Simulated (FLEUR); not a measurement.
# E(M) of FeCo (Wairauite), part 2 of 2

How stiff is the moment of FeCo (Wairauite), and are there other minima?

FLEUR MaX-R8.1; PBE; all-electron FLAPW, Dirac cores, scalar-relativistic bands.

So far, magnetization (μB): step 2 (the free run) 4.56.

## 4. Moment fixed at 4.619 μB

Two Fermi energies hold the total moment; the run starts from the free run's density.

inp.xml reads:

```
<?xml version="1.0" encoding="UTF-8" standalone="no"?>
<fleurInput fleurInputVersion="0.39">
   <comment>
      FeCo
   </comment>
   <calculationSetup>
      <cutoffs Kmax="3.6" Gmax="10.8" GmaxXC="10.8" numbands="0"/>
      <scfLoop itmax="90" minDistance="0.00002" maxIterBroyd="15" imix="Anderson" alpha="0.05" precondParam="0.0" spinf="2.0" sdNocoIR="T"/>
      <coreElectrons ctail="T" frcor="F" kcrel="0" coretail_lmax="0"/>
      <xcFunctional name="pbe" relativisticCorrections="F"/>
      <magnetism jspins="2" fixed_moment="4.619"/>
      <soc l_soc="F" theta="0.0" phi="0.0" spav="F"/>
      <expertModes spex="0" secvar="F"/>
      <geometryOptimization l_f="F" forcealpha="1.0" forcemix="BFGS" epsdisp="0.00001" epsforce="0.00001"/>
      <ldaU l_linMix="F" mixParam="0.05" spinf="1.0"/>
   </calculationSetup>
   <cell>
      <bzIntegration valenceElectrons="33.0" mode="hist" fermiSmearingEnergy="0.00183747">
         <kPointListSelection listName="default-1"/>
         <xi:include xmlns:xi="http://www.w3.org/2001/XInclude" href="kpts.xml"> </xi:include>
      </bzIntegration>
      <xi:include xmlns:xi="http://www.w3.org/2001/XInclude" href="sym.xml"> </xi:include>
      <bulkLattice scale="1.0">
         <bravaisMatrix>
            <row-1>    5.3989475379821998     0.0000000000000000     0.0000000000000000</row-1>
            <row-2>    0.0000000000000000     5.3989475379821998     0.0000000000000000</row-2>
            <row-3>    0.0000000000000000     0.0000000000000000     5.3989475379821998</row-3>
         </bravaisMatrix>
      </bulkLattice>
   </cell>
   <atomSpecies>
      <species name="Iron (Fe) 2.801" element="Fe" atomicNumber="26">
         <mtSphere radius="2.28" gridPoints="753" logIncrement="0.016"/>
         <atomicCutoffs lmax="8" lnonsphr="6"/>
         <electronConfig flipSpins="F">
            <coreConfig>(1s1/2) (2s1/2) (2p1/2) (2p3/2)</coreConfig>
            <valenceConfig>(3s1/2) (3p1/2) (3p3/2) (4s1/2) (3d3/2) (3d5/2)</valenceConfig>
            <stateOccupation state="(3d3/2)" spinUp="1.4005" spinDown="0.9995"/>
            <stateOccupation state="(3d5/2)" spinUp="3.0" spinDown="0.6"/>
         </electronConfig>
         <energyParameters s="4" p="4" d="3" f="4"/>
         <lo type="SCLO" l="0" n="3" eDeriv="0"/>
         <lo type="SCLO" l="1" n="3" eDeriv="0"/>
      </species>
      <species name="Cobalt (Co2.000" element="Co" atomicNumber="27">
         <mtSphere radius="2.28" gridPoints="753" logIncrement="0.016"/>
         <atomicCutoffs lmax="8" lnonsphr="6"/>
         <electronConfig flipSpins="F">
            <coreConfig>(1s1/2) (2s1/2) (2p1/2) (2p3/2)</coreConfig>
            <valenceConfig>(3s1/2) (3p1/2) (3p3/2) (4s1/2) (3d3/2) (3d5/2)</valenceConfig>
            <stateOccupation state="(3d3/2)" spinUp="1.5" spinDown="1.3"/>
            <stateOccupation state="(3d5/2)" spinUp="3.0" spinDown="1.2"/>
         </electronConfig>
         <energyParameters s="4" p="4" d="3" f="4"/>
         <lo type="SCLO" l="0" n="3" eDeriv="0"/>
         <lo type="SCLO" l="1" n="3" eDeriv="0"/>
      </species>
   </atomSpecies>
   <atomGroups>
      <atomGroup species="Iron (Fe) 2.801">
         <relPos label="                   1">1.000/2.000 1.000/2.000 1.000/2.000</relPos>
         <force calculate="T" relaxXYZ="TTT"/>
      </atomGroup>
      <atomGroup species="Cobalt (Co2.000">
         <relPos label="                   2">.0000000000 .0000000000 .0000000000</relPos>
         <force calculate="T" relaxXYZ="TTT"/>
      </atomGroup>
   </atomGroups>
   <output dos="F" band="F" slice="F">
      <bandDOS minEnergy="-.5*Htr" maxEnergy="0.5*Htr" sigma="0.015" storeEVData="T"/>
      <plotting iplot="0" polar="F">
         <plot TwoD="T" vec1="  1.0  0.0  0.0" vec2="  0.0  1.0  0.0" vec3="  0.0  0.0  1.0" zero="  0.0  0.0  0.0" file="plot"/>
      </plotting>
      <moessbauerParams electricFieldGradient="F" isomerShift="F" coreHyperfine="F" valenceHyperfine="F"/>
   </output>
</fleurInput>
```

Started as:

```
$ OMP_NUM_THREADS=1 mpirun -n 4 fleur_MPI > fleur.log
```

Log:

```text
[banner, memory and clock lines left out]
Welcome to FLEUR        (www.flapw.de)
      MaX-Release 8.1          (www.max-centre.eu)

 ========== k-point set info ==========
 Selected k-point list: default-1
 k-point list type: mesh
 10 x 10 x 10
 Number of k points: 56

 [... set-up left out ...]
 Iteration:     1   Distance:       0.90701154 me/bohr^3
 Iteration:     2   Distance:       0.86800955 me/bohr^3
 Iteration:     3   Distance:       0.78911078 me/bohr^3
 Iteration:     4   Distance:       0.11369672 me/bohr^3
 Iteration:     5   Distance:       0.02615440 me/bohr^3
 Iteration:     6   Distance:       0.02356174 me/bohr^3
 Iteration:     7   Distance:       0.00524967 me/bohr^3
 Iteration:     8   Distance:       0.00108370 me/bohr^3
 Iteration:     9   Distance:       0.00333909 me/bohr^3
 Iteration:    10   Distance:       0.00021788 me/bohr^3
 Iteration:    11   Distance:       0.00008216 me/bohr^3
 Iteration:    12   Distance:       0.00019371 me/bohr^3
 Iteration:    13   Distance:       0.00001429 me/bohr^3

 ********************************************************************
 Run finished successfully
 Stop message:
   all done
 ********************************************************************

--- out.xml (last complete iteration) ---
<iteration numberForCurrentRun="   13" overallNumber="   38">
         [... left out ...]
         <bandgap value="0.0048804970" units="eV"/>
         <sumValenceSingleParticleEnergies value="-14.0125748023" units="Htr"/>
         <bandgap value="0.0132466395" units="eV"/>
         <sumValenceSingleParticleEnergies value="-28.2145738976" units="Htr"/>
         <FermiEnergy value="0.3545892066" units="Htr"/>
         <FixedTotalMoment fermiEnergyUp="0.3583327668" fermiEnergyDown="0.3545892066" units="Htr"/>
         [... left out ...]
         <magneticMomentsInMTSpheres units="muBohr">
            <globalMagMoment atomType="1" vec="0.00000   0.00000   2.88348"/>
            <globalMagMoment atomType="2" vec="0.00000   0.00000   1.84522"/>
         </magneticMomentsInMTSpheres>
         [... left out ...]
         <totalEnergy value="    -2666.2832898163" units="Htr">
            <sumOfEigenvalues value="    -1538.4247106210">
               <coreElectrons value="-1510.2101367234"/>
               <valenceElectrons value="-28.2145738976"/>
            </sumOfEigenvalues>
         [... left out ...]
            <freeEnergy value="-2666.2836799095"/>
            <extrapolationTo0K value="-2666.2834848629"/>
         </totalEnergy>
         <densityConvergence units="me/bohr^3">
            <chargeDensity spin="1" distance="0.0000022956"/>
            <chargeDensity spin="2" distance="0.0000140992"/>
            <overallChargeDensity distance="0.0000142908"/>
            <spinDensity distance="0.0000142789"/>
         </densityConvergence>
      </iteration>
```

Run time: 9.1 s. Hardware: 4 MPI ranks of Intel Xeon Platinum 8259CL at 2.50GHz (Skylake/Cascade Lake), shared host; peak memory 0.25 GiB; 35 s of CPU time.

This step gave:

```yaml
magnetization: 4.619 μB
```

Its energy lies +1.1 meV a cell from the free run's.

## 5. Moment fixed at 3.849 μB

inp.xml, as its differences from that of step 4:

```diff
@@ -10,3 +10,3 @@
       <xcFunctional name="pbe" relativisticCorrections="F"/>
-      <magnetism jspins="2" fixed_moment="4.619"/>
+      <magnetism jspins="2" fixed_moment="3.849"/>
       <soc l_soc="F" theta="0.0" phi="0.0" spav="F"/>
```

Log:

```text
[banner, memory and clock lines left out]
Welcome to FLEUR        (www.flapw.de)
      MaX-Release 8.1          (www.max-centre.eu)

 ========== k-point set info ==========
 Selected k-point list: default-1
 k-point list type: mesh
 10 x 10 x 10
 Number of k points: 56

 [... set-up left out ...]
 Iteration:     1   Distance:      11.39109957 me/bohr^3
 Iteration:     2   Distance:      10.90031405 me/bohr^3
 Iteration:     3   Distance:       9.89037859 me/bohr^3
 Iteration:     4   Distance:       1.83755877 me/bohr^3
 Iteration:     5   Distance:       0.60038408 me/bohr^3
[...]
<sumOfEigenvalues value="    -1538.3631422757">
               <coreElectrons value="-1510.2060342703"/>
               <valenceElectrons value="-28.1571080054"/>
            </sumOfEigenvalues>
         [... left out ...]
            <freeEnergy value="-2666.2773104302"/>
            <extrapolationTo0K value="-2666.2768192601"/>
         </totalEnergy>
         <densityConvergence units="me/bohr^3">
            <chargeDensity spin="1" distance="0.0000025792"/>
            <chargeDensity spin="2" distance="0.0000036304"/>
            <overallChargeDensity distance="0.0000040195"/>
            <spinDensity distance="0.0000048486"/>
         </densityConvergence>
      </iteration>
```

Elapsed: 14 s, on 4 MPI ranks; peak memory 0.25 GiB; 55 s of CPU time.

Read from the output:

```yaml
magnetization: 3.849 μB
```

Its energy lies +174.5 meV a cell from the free run's.

## 6. Moment fixed at 5.389 μB

inp.xml, as its differences from that of step 5:

```diff
@@ -10,3 +10,3 @@
       <xcFunctional name="pbe" relativisticCorrections="F"/>
-      <magnetism jspins="2" fixed_moment="3.849"/>
+      <magnetism jspins="2" fixed_moment="5.389"/>
       <soc l_soc="F" theta="0.0" phi="0.0" spav="F"/>
```

Log:

```text
[banner, memory and clock lines left out]
Welcome to FLEUR        (www.flapw.de)
      MaX-Release 8.1          (www.max-centre.eu)

 ========== k-point set info ==========
 Selected k-point list: default-1
 k-point list type: mesh
 10 x 10 x 10
 Number of k points: 56

 [... set-up left out ...]
 Iteration:     1   Distance:      11.43390702 me/bohr^3
 Iteration:     2   Distance:      10.76253557 me/bohr^3
 Iteration:     3   Distance:       7.97462478 me/bohr^3
 Iteration:     4   Distance:       2.40929537 me/bohr^3
 Iteration:     5   Distance:       0.25666806 me/bohr^3
[...]
<sumOfEigenvalues value="    -1538.5562878619">
               <coreElectrons value="-1510.2564120490"/>
               <valenceElectrons value="-28.2998758128"/>
            </sumOfEigenvalues>
         [... left out ...]
            <freeEnergy value="-2666.2678968134"/>
            <extrapolationTo0K value="-2666.2677208003"/>
         </totalEnergy>
         <densityConvergence units="me/bohr^3">
            <chargeDensity spin="1" distance="0.0000025352"/>
            <chargeDensity spin="2" distance="0.0000098536"/>
            <overallChargeDensity distance="0.0000108015"/>
            <spinDensity distance="0.0000095062"/>
         </densityConvergence>
      </iteration>
```

Elapsed: 11 s, on 4 MPI ranks; peak memory 0.25 GiB; 42 s of CPU time.

This step gave:

```yaml
magnetization: 5.389 μB
```

Its energy lies +430.6 meV a cell from the free run's.

## 7. All moments

The other moments were run in the same way.

Table of energy over the lowest by total spin moment:

```
total spin moment (μB a cell)  energy over the lowest (meV a cell)
                         0.00                                 1224
                         0.77                                 1150
                         1.54                                  960
                         2.31                                  720
                         3.08                                  453
                         3.85                                  174
                         4.56                                    0
                         4.62                                 1.15
                         5.39                                  431
                         6.16                                 1574
```

Table of moment, largest sphere moment by total spin moment:

```
total spin moment (μB a cell)  moment, largest sphere moment (μB)
                         0.00                                   0
                         0.77                               0.554
                         1.54                               0.953
                         2.31                                1.52
                         3.08                                2.00
                         3.85                                2.45
                         4.56                                2.85
                         4.62                                2.88
                         5.39                                3.21
                         6.16                                3.49
```

## 8. What came out

```json
{"moment of the free run": "4.56 μB a cell", "moment of the lowest point": "4.56 μB a cell", "energy of the spinless run": "1224 meV a cell over the lowest"}
```

In words: The lowest point lies 1224 meV a cell under the spinless run, in free energy at a smearing of 0.05 eV. The point at zero is the spinless run. Opposed orders, which also have no total moment, were not run.

[Logs and program files are shortened in this print: banners, set-up blocks, solver, clock and traceback lines can be left out without a mark of their own.]

[Logs are printed without paths, hosts, clocks, repeated set-up lines and the standing remarks that a program may print on its own settings, such as how far it seeks lower states.]

[Hosts, paths, dates, database ids (printed as entryN), source tags and the programs' standing remarks are cut or masked in the printed files.]

[Where a cell is said to come from a database of computed structures, the database is the Materials Project.]
